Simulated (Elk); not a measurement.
# Magnetic state of Co3Sn2S2 from several starts, part 2 of 2

Does Co3Sn2S2 prefer parallel or opposed moments, or none?

Elk 11.2.3 (patched build); PBE; all-electron APW+lo, Dirac cores, scalar-relativistic bands.

So far. Step 2 (Run 1 (ferro +++)): After 22 cycles the largest moment stands at 0.339 μB.

### Step 3. Run 2 (ferri ++-)

An opposed order shows whether the pairs that it reverses prefer unlike signs.

File elk.in:

```
tasks
  0

xctype
  20

rgkmax
  7.0

nempty
  8

swidth
  0.001837

reducebf
  0.5

epsengy
  1e-05

maxscl
  100

lmaxi
  3

spinpol
  .true.

sppath
  './'

avec
  5.06199992140 2.92254701721 8.26906357614
  -5.06199992140 2.92254701721 8.26906357614
  0.00000000000 -5.84509403461 8.26906357614

atoms
  3
  'Co.in'
  3
  0.0000000000 0.0000000000 0.5000000000   0.000000 0.000000 -0.100000
  0.5000000000 0.0000000000 0.0000000000   0.000000 0.000000 -0.100000
  0.0000000000 0.5000000000 0.0000000000   0.000000 0.000000 0.100000
  'Sn.in'
  2
  0.5000000000 0.5000000000 0.5000000000   0.000000 0.000000 0.000000
  0.0000000000 0.0000000000 0.0000000000   0.000000 0.000000 0.000000
  'S.in'
  2
  0.2830000000 0.2830000000 0.2830000000   0.000000 0.000000 0.000000
  0.7170000000 0.7170000000 0.7170000000   0.000000 0.000000 0.000000

ngridk
  8 8 8
```

The run is started by

```
> OMP_NUM_THREADS=4 elk
```

Numbers of over 12 decimals in the logs are rounded to 6 here.

Output:

```text
Warning(init1): few empty states an atom for a second variation :    8.000000000
 they are its basis, with spin, DFT+U, afieldc (12 by default), in Hartree-Fock and RDMFT; 30 and more for pressures
Warning(gndstate): core states of species 1 leak from the muffin-tin :   0.2039645106E-02
Warning(gndstate): core states of species 3 leak from the muffin-tin :   0.3942890593E-03

--- INFO.OUT ---
┌─────────────────────────┐
│ Elk code version 11.2.3 │
└─────────────────────────┘

All units are atomic (Hartree, Bohr, etc.)

┌─────────────────────────────────────────────────┐
│ Ground-state run starting from atomic densities │
└─────────────────────────────────────────────────┘

Lattice vectors :
   5.061999921       2.922547017       8.269063576
  -5.061999921       2.922547017       8.269063576
   0.000000000      -5.845094035       8.269063576

Species : 1 (Co)
 parameters loaded from : Co.in
 name : cobalt
 nuclear charge    :   -27.00000000
 electronic charge :    27.00000000
 atomic mass :    107428.6517
 muffin-tin radius :    2.116839788
 number of radial points in muffin-tin :    993
 inner part over the whole radius :   0.9898381547E-02
 number on inner part of muffin-tin    :    698
 approximate nuclear radius :   0.7243775530E-04
 number of mesh points to nuclear radius :    336
 atomic positions (lattice), magnetic fields (Cartesian) :
  1 :   0.50000000  0.50000000  0.00000000    0.00000000  0.00000000 -0.10000000
  2 :   0.00000000  0.50000000  0.50000000    0.00000000  0.00000000 -0.10000000
  3 :   0.50000000  0.00000000  0.50000000    0.00000000  0.00000000  0.10000000

Species : 2 (Sn)
 parameters loaded from : Sn.in
 name : tin
 nuclear charge    :   -50.00000000
 electronic charge :    50.00000000
 atomic mass :    216395.0922
 muffin-tin radius :    2.600000000
 number of radial points in muffin-tin :   1193
 inner part over the whole radius :   0.9914297220E-02
 number on inner part of muffin-tin    :    850
 approximate nuclear radius :   0.8828114845E-04
 number of mesh points to nuclear radius :    428
 atomic positions (lattice), magnetic fields (Cartesian) :
  1 :   0.00000000  0.00000000  0.00000000    0.00000000  0.00000000  0.00000000
  2 :   0.50000000  0.50000000  0.50000000    0.00000000  0.00000000  0.00000000

Species : 3 (S)
 parameters loaded from : S.in
 name : sulphur
 nuclear charge    :   -16.00000000
 electronic charge :    16.00000000
 atomic mass :    58450.91931
 muffin-tin radius :    1.940436472
 number of radial points in muffin-tin :    793
 inner part over the whole radius :   0.9886335955E-02
 number on inner part of muffin-tin    :    552
 approximate nuclear radius :   0.6195814986E-04
 number of mesh points to nuclear radius :    253
 atomic positions (lattice), magnetic fields (Cartesian) :
  1 :  -0.21700000 -0.21700000 -0.21700000    0.00000000  0.00000000  0.00000000
  2 :   0.21700000  0.21700000  0.21700000    0.00000000  0.00000000  0.00000000

Total number of atoms per unit cell :    7
Total muffin-tin volume :    327.6529152
 ratio of muffin-tin to unit cell volume :   0.4463985900

Spin treatment :
 spin-polarised
 global magnetic field (Cartesian) :    0.000000000       0.000000000       0.000000000
 collinear magnetisation in z-direction

Number of Bravais lattice symmetries :   12
Number of crystal symmetries         :    4
Crystal has inversion symmetry
Real symmetric eigensolver will be used

k-point grid :      8     8     8
k-point offset :    0.000000000       0.000000000       0.000000000
k-point set is reduced with full crystal symmetry group
Total number of k-points :      150

Muffin-tin radius times maximum |G+k| :    7.000000000
 using average radius
Maximum |G+k| for APW functions       :    3.175345362
Maximum (1/2)|G+k|²                   :    5.041409085
Maximum |G| for potential and density :    12.00000000
Constant for pseudocharge density :    8
 order of it for each species :   15  15  15
 order of it for pair densities of each species (exact exchange by exxq0 0: 15) :    9  14   6
Radial integration step length :    1

G-vector grid sizes :     40    40    40
Number of G-vectors :    21559

Maximum angular momentum used for
 APW functions            :    8
 outer part of muffin-tin :    6
 inner part of muffin-tin :    3

Number of empty states         :     56
Total number of valence states :    210
Total number of core states    :    116

Third-order local-orbitals added for an l without core states : T
Total number of local-orbitals :    110

Exchange-correlation functional :     20     0     0
 Perdew-Burke-Ernzerhof, Phys. Rev. Lett. 77, 3865 (1996)
 gradient requirement :    1
 generalised gradient approximation (GGA)

Smearing type :    3
 Fermi-Dirac
Smearing width :   0.1837000000E-02
Effective electronic temperature (K) :    580.0787206

Mixing type :    3
 Broyden mixing, J. Phys. A: Math. Gen. 17, L317 (1984)

Kohn-Sham potential initialised from atomic data

┌──────────────────────────────┐
│ Self-consistent loop started │
└──────────────────────────────┘

┌─────────────────┐
│ Loop number : 1 │
└─────────────────┘

Energies :
 Fermi                       :     0.166753
 sum of occupied eigenvalues :     -10329.358763384
 electron kinetic            :      18065.313209248
 core electron kinetic       :      17149.397592704
 Coulomb                     :     -34840.626787511
 Coulomb potential           :     -27612.232590369
 nuclear-nuclear             :     -2115.6834722652
 electron-nuclear            :     -37893.921972590
 Hartree                     :      5168.9786573441
 Madelung                    :     -21034.510492326
 xc potential                :     -782.26901893543
 xc effective B-field        :    -0.65224475710311E-01
 external B-field            :      0.000000
 exchange                    :     -552.44816308321
 correlation                 :     -10.576775966161
 electron entropic           :    -0.94543434329585E-03
 total energy                :     -17338.339462746
 (external B-field energy excluded from total)

Density of states at Fermi energy :    82.85026888
 (states/Hartree/unit cell)

Estimated indirect band gap :   0.2742865745E-03
 from k-point 8 to k-point 35
Estimated direct band gap   :   0.2249155028E-02
 at k-point 46

Charges :
 core                        :    116.0000000
 valence                     :    97.00000000
 interstitial                :    11.35309326
 muffin-tins (core leakage)
  species : 1 (Co)
   atom 1                    :    26.39816209     (  0.2029727685E-02)
   atom 2                    :    26.39816209     (  0.2029727685E-02)
   atom 3                    :    26.33455442     (  0.2029727685E-02)
  species : 2 (Sn)
   atom 1                    :    47.70799712     (  0.6969592565E-04)
   atom 2                    :    47.65150147     (  0.6954430014E-04)
  species : 3 (S)
   atom 1                    :    13.57826478     (  0.3999926190E-03)
   atom 2                    :    13.57826478     (  0.3999926190E-03)
 total in muffin-tins        :    201.6469067
 total calculated charge     :    212.9916556
 total charge                :    213.0000000
 error                       :   0.8344384360E-02

Moments :
 interstitial                :  -0.1341175102
 muffin-tins
  species : 1 (Co)
   atom 1                    :   0.9369113783
   atom 2                    :   0.9369113783
   atom 3                    :   -1.020174652
  species : 2 (Sn)
   atom 1                    :  -0.2618164710E-01
   atom 2                    :  -0.2905514579E-01
  species : 3 (S)
   atom 1                    :  -0.1743131770E-01
   atom 2                    :  -0.1743131770E-01
 total in muffin-tins        :   0.7635486766
 total moment                :   0.6294311665

[... earlier loops left out ...]

┌──────────────────┐
│ Loop number : 31 │
└──────────────────┘

Energies :
 Fermi                       :     0.328049
 sum of occupied eigenvalues :     -10304.485343403
 electron kinetic            :      18054.383968846
 core electron kinetic       :      17148.865804646
 Coulomb                     :     -34830.075467659
 Coulomb potential           :     -27628.045813027
 nuclear-nuclear             :     -2115.6834722652
 electron-nuclear            :     -37856.193867563
 Hartree                     :      5141.8018721692
 Madelung                    :     -21016.052561146
 xc potential                :     -730.81244595489
 xc effective B-field        :    -0.11053455251474E-01
 external B-field            :      0.000000
 exchange                    :     -550.77873346068
 correlation                 :     -10.567150024411
 electron entropic           :    -0.89933237977362E-03
 total energy                :     -17337.038281631
 (external B-field energy excluded from total)

Density of states at Fermi energy :    76.32045663
 (states/Hartree/unit cell)

Estimated indirect band gap :   0.5729129613E-03
 from k-point 76 to k-point 6
Estimated direct band gap   :   0.3181841228E-02
 at k-point 117

Charges :
 core                        :    116.0000000
 valence                     :    97.00000000
 interstitial                :    12.19295328
 muffin-tins (core leakage)
  species : 1 (Co)
   atom 1                    :    25.65940137     (  0.2039271093E-02)
   atom 2                    :    25.65940137     (  0.2039271093E-02)
   atom 3                    :    25.65918541     (  0.2039645106E-02)
  species : 2 (Sn)
   atom 1                    :    48.18776455     (  0.6627906531E-04)
   atom 2                    :    48.15567831     (  0.6604765041E-04)
  species : 3 (S)
   atom 1                    :    13.74280786     (  0.3942890593E-03)
   atom 2                    :    13.74280786     (  0.3942890593E-03)
 total in muffin-tins        :    200.8070467
 total calculated charge     :    212.9918196
 total charge                :    213.0000000
 error                       :   0.8180373766E-02

Moments :
 interstitial                :  -0.4442226912E-01
 muffin-tins
  species : 1 (Co)
   atom 1                    :   0.3378482909
   atom 2                    :   0.3378482909
   atom 3                    :   0.3408350883
  species : 2 (Sn)
   atom 1                    :  -0.1157229617E-01
   atom 2                    :  -0.1741313846E-01
  species : 3 (S)
   atom 1                    :   0.7890244291E-02
   atom 2                    :   0.7890244291E-02
 total in muffin-tins        :    1.003326724
 total moment                :   0.9589044549

┌──────────────────────────────┐
│ Self-consistent loop stopped │
└──────────────────────────────┘

Warning : core states of species 1 leak from the muffin-tin :   0.2039645106E-02

Warning : core states of species 3 leak from the muffin-tin :   0.3942890593E-03

Wrote STATE.OUT
```

Run time: 46 min. Hardware: 4 threads of Arm Neoverse V2, shared host; peak memory 0.86 GiB; 3 h of CPU time.

Spin moment in the muffin-tin sphere by atom:

| atom | spin moment in the muffin-tin sphere (μB) |
| --- | --- |
| Co1 | 0.338 |
| Co2 | 0.338 |
| Co3 | 0.341 |
| Sn4 | -0.012 |
| Sn5 | -0.017 |
| S6 | 0.008 |
| S7 | 0.008 |

Read from the output:

```yaml
density_of_states_at_the_fermi_level: 2.805 states/eV/cell
moment_between_the_spheres: -0.04442 μB
magnetization: 0.9589 μB
final_state: ferromagnetic
```

On 1 Co atom the moment turned against its typed sign.

It lies level with the first start, and its largest moment is 0.341 μB against 0.339 μB.

### Step 4. Run 3 (no spin polarisation)

This run holds no moments, which gives a state to set the others against.

Changes to elk.in since step 3:

```diff
@@ -15,5 +15,2 @@
 
-reducebf
-  0.5
-
 epsengy
@@ -26,5 +23,2 @@
   3
-
-spinpol
-  .true.
 
@@ -42,5 +36,5 @@
   3
-  0.0000000000 0.0000000000 0.5000000000   0.000000 0.000000 -0.100000
-  0.5000000000 0.0000000000 0.0000000000   0.000000 0.000000 -0.100000
-  0.0000000000 0.5000000000 0.0000000000   0.000000 0.000000 0.100000
+  0.0000000000 0.0000000000 0.5000000000   0.000000 0.000000 0.000000
+  0.5000000000 0.0000000000 0.0000000000   0.000000 0.000000 0.000000
+  0.0000000000 0.5000000000 0.0000000000   0.000000 0.000000 0.000000
   'Sn.in'
```

The run is started by

```
> OMP_NUM_THREADS=4 elk
```

Output:

```text
Warning(gndstate): core states of species 1 leak from the muffin-tin :   0.2039739843E-02
Warning(gndstate): core states of species 3 leak from the muffin-tin :   0.3942116525E-03

--- INFO.OUT ---
┌─────────────────────────┐
│ Elk code version 11.2.3 │
└─────────────────────────┘

All units are atomic (Hartree, Bohr, etc.)

┌─────────────────────────────────────────────────┐
│ Ground-state run starting from atomic densities │
└─────────────────────────────────────────────────┘

Lattice vectors :
[...]
species : 3 (S)
   atom 1                    :    13.74180288     (  0.3942116525E-03)
   atom 2                    :    13.74180288     (  0.3942116525E-03)
 total in muffin-tins        :    200.8074193
 total calculated charge     :    212.9917649
 total charge                :    213.0000000
 error                       :   0.8235058459E-02

┌──────────────────────────────┐
│ Self-consistent loop stopped │
└──────────────────────────────┘

Warning : core states of species 1 leak from the muffin-tin :   0.2039739843E-02

Warning : core states of species 3 leak from the muffin-tin :   0.3942116525E-03

Wrote STATE.OUT

[key lines of the parts left out:]
total energy                :     -17337.037304102
```

It took 91 s on 4 threads; peak memory 0.32 GiB; 5.9 min of CPU time.

Read from the output:

| Quantity | Value |
| --- | --- |
| density of states at the Fermi level | 6.850 states/eV/cell |
| final state | non-magnetic (no spin polarisation) |

It lies 8.86 meV a seeded atom over the first start.

### Step 5. Energies of the orders

These are free energies at a smearing of 0.05 eV, so its entropy term is in the differences. They are divided by the number of seeded atoms, so that cells of unlike size compare.

Orders:

| start | final state | typed order kept | energy over the lowest (meV a seeded atom) | largest sphere moment (μB) | net moment (μB a primitive cell) | DOS at the Fermi level (states/eV a primitive cell) | mesh matched | CPU time (s) |
| --- | --- | --- | --- | --- | --- | --- | --- | --- |
| ferro +++ | ferromagnetic | yes | 0.002213 | 0.3391 | 0.9593 | 2.801 | yes | 3269 |
| ferri ++- | ferromagnetic | no | 0 | 0.3408 | 0.9589 | 2.805 | yes | 10818 |
| no spin polarisation | non-magnetic | - | 8.867 | 0 | 0 | 6.85 | yes | 353.2 |

### Step 6. Summary of results

```yaml
lowest_state_found: ferromagnetic (typed ferro +++)
largest_site_moment: 0.341 μB
next_state: non-magnetic, 8.87 meV a seeded atom higher
energy_gained_by_spin_polarisation: 8.87 meV a seeded atom
```

In words: The lowest state found is ferromagnetic, reached from the start ferro +++, with moments up to 0.341 μB. All starts that keep moments end in one and the same state, so no two orders were compared. Spin polarisation gains little. 1 start left the typed pattern (a sign turned or a seeded moment died), so such an energy belongs to the state reached, not the one typed. Only 3 starts are shown; other collinear patterns, canted and longer-period orders are not. With a GGA and lmaxo under 10 this build's totals carry angular errors that reach some ten meV an atom in oxides, so smaller differences are in doubt.

[Logs and program files are shortened in this print: banners, set-up blocks, solver, clock and traceback lines can be left out without a mark of their own.]

[Logs are printed without paths, hosts, clocks, repeated set-up lines and the standing remarks that a program may print on its own settings, such as how far it seeks lower states.]

[Hosts, paths, dates, database ids (printed as entryN), source tags and the programs' standing remarks are cut or masked in the printed files.]

[Where a cell is said to come from a database of computed structures, the database is the Materials Project.]
